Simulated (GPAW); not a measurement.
## Cs2SnBr6 (Fm-3m): dielectric function

What do local fields and a kernel do to the response of Cs2SnBr6 (Fm-3m)?

Calculated with GPAW 26.7.0; LDA and many-body steps on it, plane waves.

Report form: the programs' logs are mostly left out.

## (1) Starting point

The structure is cubic, space group Fm-3m (No. 225). Conventional cell: a = 10.986 Å, b = 10.986 Å, c = 10.986 Å, α = 90.00°, β = 90.00°, γ = 90.00°. Cs has 12 Br at 3.89 Å nearest. Nearest to Sn lie 6 Br at 2.63 Å. Br has 1 Sn at 2.63 Å and 4 Cs at 3.89 Å nearest. Farther neighbours and most contacts between anions are not listed.

Coordinates:

```cif
data_structure
_symmetry_space_group_name_H-M 'Fm-3m'
_symmetry_Int_Tables_number 225
_cell_length_a 10.9863
_cell_length_b 10.9863
_cell_length_c 10.9863
_cell_angle_alpha 90.000
_cell_angle_beta 90.000
_cell_angle_gamma 90.000
_cell_volume 1326.03
loop_
_atom_site_label
_atom_site_type_symbol
_atom_site_symmetry_multiplicity
_atom_site_Wyckoff_symbol
_atom_site_fract_x
_atom_site_fract_y
_atom_site_fract_z
_atom_site_occupancy
Cs1 Cs 8 c 0.25000 0.25000 0.75000 1
Sn1 Sn 4 a 0.00000 0.00000 0.00000 1
Br1 Br 24 e 0.50000 0.00000 0.73935 1
```

The cell and positions are those that the Materials Project relaxed with its own functionals (PBE, PBE+U or r2SCAN), kept fixed. Spin-orbit coupling is left out unless a step names it.

## (2) Empty states on the mesh, 4×4×4 mesh, 440 bands

This step: GPAW 26.7.0; DFT, LDA, plane waves, PAW.

The sums over transitions need many empty states on a uniform mesh; this step solves for them.

The input, run.py:

```python
import json
import numpy as np
from gpaw.mpi import world
from gpaw import GPAW

calc = GPAW('gs.gpw').fixed_density(kpts={'size': (4, 4, 4), 'gamma': True},
    nbands=513,
    convergence={'bands': 440},
    txt='nscf.txt')
calc.write('full.gpw', mode='all')
res = {}
kpts = calc.get_ibz_k_points()
res['kpts'] = kpts
res['eigenvalues'] = [calc.get_eigenvalues(kpt=k) for k in range(len(kpts))]
res['n_electrons'] = calc.get_number_of_electrons()

if world.rank == 0:
    with open('result.json', 'w') as f:
        json.dump(res, f, default=lambda x: x.tolist())
```

Run with:

```console
> mpirun -n 4 gpaw python run.py
```

Elapsed: 2.9 min, on 4 MPI ranks of AMD EPYC 9R45, shared host; peak memory 2.3 GiB.

Numbers from this step:

| Item | Value |
| --- | --- |
| gap | 1.235 eV |
| k of the valence top | 0, 0, 0 |
| k of the conduction bottom | 0, 0, 0 |
| least direct gap | 1.235 eV |
| k points computed | 8 |
| lowest point of the top converged band, above the valence top | 62.2305 eV |

On this mesh the gap is 1.235 eV.

## (3) RPA response

The response function is computed on a frequency grid, with local fields up to the given cutoff.

This step: linear response, RPA, on LDA, plane waves, PAW.

The input, run.py:

```python
import json
import numpy as np
from gpaw.mpi import world
from gpaw.response.df import DielectricFunction

df = DielectricFunction('full.gpw',
    ecut=50,
    nbands=440,
    eta=0.2,
    frequencies={'type': 'nonlinear', 'domega0': 0.05, 'omega2': 10.0},
    intraband=False,
    txt='df.txt')
res = {'optical': {}, 'eels': []}
for d in 'x':
    y0, y = df.get_dielectric_function(direction=d, xc='RPA', filename=None)
    res['optical'][d] = [y0.real, y0.imag, y.real, y.imag]
res['w'] = df.get_frequencies()
for q_c in [[0.25, 0, 0], [0.5, 0, 0], [0.75, 0, 0], [1.25, 0, 0]]:
    res['eels'].append(df.get_eels_spectrum(q_c=q_c, xc='RPA', filename=None))

if world.rank == 0:
    with open('result.json', 'w') as f:
        json.dump(res, f, default=lambda x: x.tolist())
```

Run with:

```console
> mpirun -n 4 gpaw python run.py
```

Elapsed: 2.2 min, on 4 MPI ranks; peak memory 7.1 GiB.

This step gave:

```yaml
eps_at_zero_frequency: 3.352
the_same_without_local_fields: 4.192
```

The static value is 3.35.

The ε₂ has structure finer than the step of the table below, so its rows give means over 1 eV, whole bins alone (the curve runs from 0 to 39.8 eV). Peaks (eV: height): xx, no local fields 2.6: 1.01, 6.6: 5.06, 10.4: 3.27, 13.2: 2.68; xx, local fields 2.2: 0.716, 7.8: 3.82.

RPA, broadening 0.2 eV. Table of ε₂ by photon energy; means over each step:

| photon energy (eV) | xx, no local fields | xx, local fields |
| --- | --- | --- |
| 1 | 0.113 | 0.0831 |
| 2 | 0.716 | 0.519 |
| 3 | 0.746 | 0.554 |
| 4 | 0.570 | 0.285 |
| 5 | 2.98 | 1.18 |
| 6 | 3.89 | 2.63 |
| 7 | 4.73 | 3.43 |
| 8 | 3.75 | 3.38 |
| 9 | 2.60 | 2.17 |
| 10 | 2.91 | 1.98 |
| 11 | 2.62 | 2.21 |
| 12 | 2.14 | 1.78 |
| 13 | 2.53 | 1.51 |
| 14 | 2.37 | 1.35 |
| 15 | 1.56 | 1.41 |
| 16 | 0.994 | 1.15 |
| 17 | 0.702 | 0.914 |
| 18 | 0.576 | 0.719 |
| 19 | 0.470 | 0.588 |
| 20 | 0.408 | 0.451 |
| 21 | 0.390 | 0.450 |
| 22 | 0.322 | 0.422 |
| 23 | 0.278 | 0.404 |
| 24 | 0.199 | 0.367 |
| 25 | 0.186 | 0.324 |
| 26 | 0.200 | 0.333 |
| 27 | 0.186 | 0.329 |
| 28 | 0.123 | 0.270 |
| 29 | 0.102 | 0.240 |
| 30 | 0.0824 | 0.223 |
| 31 | 0.0747 | 0.191 |
| 32 | 0.0693 | 0.172 |
| 33 | 0.0592 | 0.153 |
| 34 | 0.0543 | 0.144 |
| 35 | 0.0488 | 0.133 |
| 36 | 0.0445 | 0.111 |
| 37 | 0.0409 | 0.0970 |
| 38 | 0.0358 | 0.0878 |
| 39 | 0.0327 | 0.0734 |

Optical limit, local fields. The loss function, xx by energy loss; read off at these points:

| energy loss (eV) | loss function, xx |
| --- | --- |
| 0.0 | 0 |
| 1.0 | 0.00478 |
| 2.0 | 0.0387 |
| 3.0 | 0.0627 |
| 4.0 | 0.0180 |
| 5.0 | 0.0548 |
| 6.0 | 0.119 |
| 7.0 | 0.181 |
| 8.0 | 0.260 |
| 9.0 | 0.376 |
| 10.0 | 0.355 |
| 11.0 | 0.384 |
| 12.0 | 0.505 |
| 13.0 | 0.604 |
| 14.0 | 0.587 |
| 15.0 | 0.637 |
| 16.0 | 0.848 |
| 17.0 | 1.02 |
| 18.0 | 1.26 |
| 18.2 | 1.33 |
| 19.0 | 1.30 |
| 19.4 | 1.43 |
| 20.0 | 1.07 |
| 21.0 | 0.952 |
| 22.0 | 0.887 |
| 23.0 | 0.785 |
| 23.8 | 0.924 |
| 24.0 | 0.896 |
| 25.0 | 0.632 |
| 26.0 | 0.614 |
| 27.0 | 0.687 |
| 28.0 | 0.623 |
| 29.0 | 0.499 |
| 30.0 | 0.472 |
| 31.0 | 0.405 |
| 32.0 | 0.348 |
| 33.0 | 0.297 |
| 34.0 | 0.270 |
| 35.0 | 0.256 |
| 36.0 | 0.207 |
| 37.0 | 0.171 |
| 38.0 | 0.158 |
| 39.0 | 0.123 |

RPA, local fields; q along the first reciprocal vector. The -Im 1/eps(q) by energy loss; read off at these points:

| energy loss (eV) | q = 0.248 1/A | q = 0.495 1/A | q = 0.743 1/A | q = 1.238 1/A |
| --- | --- | --- | --- | --- |
| 0.0 | 0 | 0 | 0 | 0 |
| 2.0 | 0.0228 | 0.00726 | 0.00373 | 0.00257 |
| 4.0 | 0.0168 | 0.0152 | 0.0143 | 0.00750 |
| 6.0 | 0.111 | 0.0674 | 0.0454 | 0.0228 |
| 8.0 | 0.270 | 0.264 | 0.209 | 0.0931 |
| 10.0 | 0.329 | 0.302 | 0.234 | 0.127 |
| 12.0 | 0.481 | 0.383 | 0.330 | 0.218 |
| 14.0 | 0.582 | 0.546 | 0.441 | 0.238 |
| 16.0 | 0.831 | 0.772 | 0.637 | 0.329 |
| 18.0 | 1.16 | 0.932 | 0.664 | 0.342 |
| 19.4 | 1.41 | 1.18 | 0.900 | 0.443 |
| 20.0 | 1.03 | 0.957 | 0.831 | 0.470 |
| 22.0 | 0.898 | 0.909 | 0.886 | 0.598 |
| 24.0 | 0.913 | 0.958 | 1.01 | 0.825 |
| 26.0 | 0.635 | 0.724 | 0.793 | 0.777 |
| 27.2 | 0.706 | 0.773 | 0.853 | 0.865 |
| 28.0 | 0.615 | 0.684 | 0.756 | 0.814 |
| 30.0 | 0.473 | 0.498 | 0.531 | 0.675 |
| 32.0 | 0.328 | 0.317 | 0.336 | 0.467 |
| 34.0 | 0.244 | 0.238 | 0.253 | 0.374 |
| 36.0 | 0.191 | 0.189 | 0.191 | 0.255 |
| 38.0 | 0.146 | 0.146 | 0.151 | 0.212 |

## (4) ALDA response

This step: linear response, ALDA, on LDA, plane waves, PAW.

Changes to run.py since step 3:

```diff
@@ -14,7 +14,7 @@
 for d in 'x':
-    y0, y = df.get_dielectric_function(direction=d, xc='RPA', filename=None)
+    y0, y = df.get_dielectric_function(direction=d, xc='ALDA', filename=None)
     res['optical'][d] = [y0.real, y0.imag, y.real, y.imag]
 res['w'] = df.get_frequencies()
-for q_c in [[0.25, 0, 0], [0.5, 0, 0], [0.75, 0, 0], [1.25, 0, 0]]:
-    res['eels'].append(df.get_eels_spectrum(q_c=q_c, xc='RPA', filename=None))
+for q_c in [[0.75, 0, 0]]:
+    res['eels'].append(df.get_eels_spectrum(q_c=q_c, xc='ALDA', filename=None))
```

Run with:

```console
> mpirun -n 4 gpaw python run.py
```

Elapsed: 73 s, on 4 MPI ranks; peak memory 7.1 GiB; 4.9 min of CPU time.

Numbers from this step:

- ε at zero frequency: 3.565
- the same without local fields: 4.192

The static value is 3.56.

## (5) RPA response, fewer bands (4×4×4 mesh, 42 bands, screening to 50 eV, broadening 0.2 eV)

This step: linear response, RPA, on LDA, plane waves, PAW.

Changes to run.py since step 4:

```diff
@@ -7,3 +7,3 @@
     ecut=50,
-    nbands=440,
+    nbands=42,
     eta=0.2,
@@ -14,7 +14,7 @@
 for d in 'x':
-    y0, y = df.get_dielectric_function(direction=d, xc='ALDA', filename=None)
+    y0, y = df.get_dielectric_function(direction=d, xc='RPA', filename=None)
     res['optical'][d] = [y0.real, y0.imag, y.real, y.imag]
 res['w'] = df.get_frequencies()
-for q_c in [[0.75, 0, 0]]:
-    res['eels'].append(df.get_eels_spectrum(q_c=q_c, xc='ALDA', filename=None))
+for q_c in []:
+    res['eels'].append(df.get_eels_spectrum(q_c=q_c, xc='RPA', filename=None))
```

Run with:

```console
> mpirun -n 4 gpaw python run.py
```

It took 9.7 s on 4 MPI ranks; peak memory 3.9 GiB.

This step gave:

- ε at zero frequency: 2.183
- the same without local fields: 2.597

## (6) RPA response, scissors (4×4×4 mesh, 440 bands, screening to 50 eV, broadening 0.2 eV)

Changes to run.py since step 5:

```diff
@@ -7,3 +7,3 @@
     ecut=50,
-    nbands=42,
+    nbands=440,
     eta=0.2,
@@ -11,2 +11,3 @@
     intraband=False,
+    eshift=1.0,
     txt='df.txt')
```

Run with:

```console
> mpirun -n 4 gpaw python run.py
```

Wall time 30 s (4 MPI ranks); peak memory 7.1 GiB; 2 min of CPU time.

Numbers from this step:

| Quantity | Value |
| --- | --- |
| ε at zero frequency | 3.067 |
| the same without local fields | 3.752 |

The static value is 3.07.

## (7) RPA response, more bands than the file holds (4×4×4 mesh, 1320 bands, screening to 30 eV, broadening 0.2 eV)

Changes to run.py since step 6:

```diff
@@ -6,4 +6,4 @@
 df = DielectricFunction('full.gpw',
-    ecut=50,
-    nbands=440,
+    ecut=30,
+    nbands=1320,
     eta=0.2,
@@ -11,3 +11,2 @@
     intraband=False,
-    eshift=1.0,
     txt='df.txt')
```

Run with:

```console
> mpirun -n 4 gpaw python run.py
```

It took 13 s on 4 MPI ranks; peak memory 0.76 GiB.

The run stopped with an error after 13 s.

The fault put into this input: more bands than the file holds.

## (8) The runs together

Times are wall times on 4 MPI ranks of AMD EPYC 9R45, shared host, good to a factor of about two.

| run | ε(0) | without local fields | time |
| --- | --- | --- | --- |
| RPA response | 3.35 | 4.19 | 2.2 min |
| ALDA response | 3.56 | 4.19 | 73 s |
| RPA response, fewer bands (4×4×4 mesh, 42 bands, screening to 50 eV, broadening 0.2 eV) | 2.18 | 2.60 | 9.7 s |
| RPA response, scissors (4×4×4 mesh, 440 bands, screening to 50 eV, broadening 0.2 eV) | 3.07 | 3.75 | 30 s |

## (9) Outcome

```yaml
rpa_response: ε(0) 3.35
alda_response: ε(0) 3.56
rpa_response_fewer_bands_4x4x4_mesh_42_bands_screening_to_50_ev_broadening_0p2_ev: ε(0) 2.18
rpa_response_scissors_4x4x4_mesh_440_bands_screening_to_50_ev_broadening_0p2_ev: ε(0) 3.07
```

In words: In the optical limit the electronic ε(0) is 3.35, against 4.19 without local fields. ALDA response: ε(0) = 3.56. RPA response, fewer bands (4×4×4 mesh, 42 bands, screening to 50 eV, broadening 0.2 eV): ε(0) = 2.18. RPA response, scissors (4×4×4 mesh, 440 bands, screening to 50 eV, broadening 0.2 eV): ε(0) = 3.07. ε(0) converges slowly with a Γ-centred mesh, and this one is not shown settled. Unless a shift is named, the levels are those of the density functional, and only a kernel with a long-range part can bind an exciton.

[Paths, hosts, dates, memory and timing lines, banners, echoed tables and standing remarks are left out of the program output.]

[Logs are printed without paths, hosts, clocks, repeated set-up lines and the standing remarks that a program may print on its own settings, such as how far it seeks lower states.]

[Runs of the session that timed out or met a known fault of the program may be left out.]

[Hosts, paths, dates, database ids (printed as entryN), source tags and the programs' standing remarks are cut or masked in the printed files.]
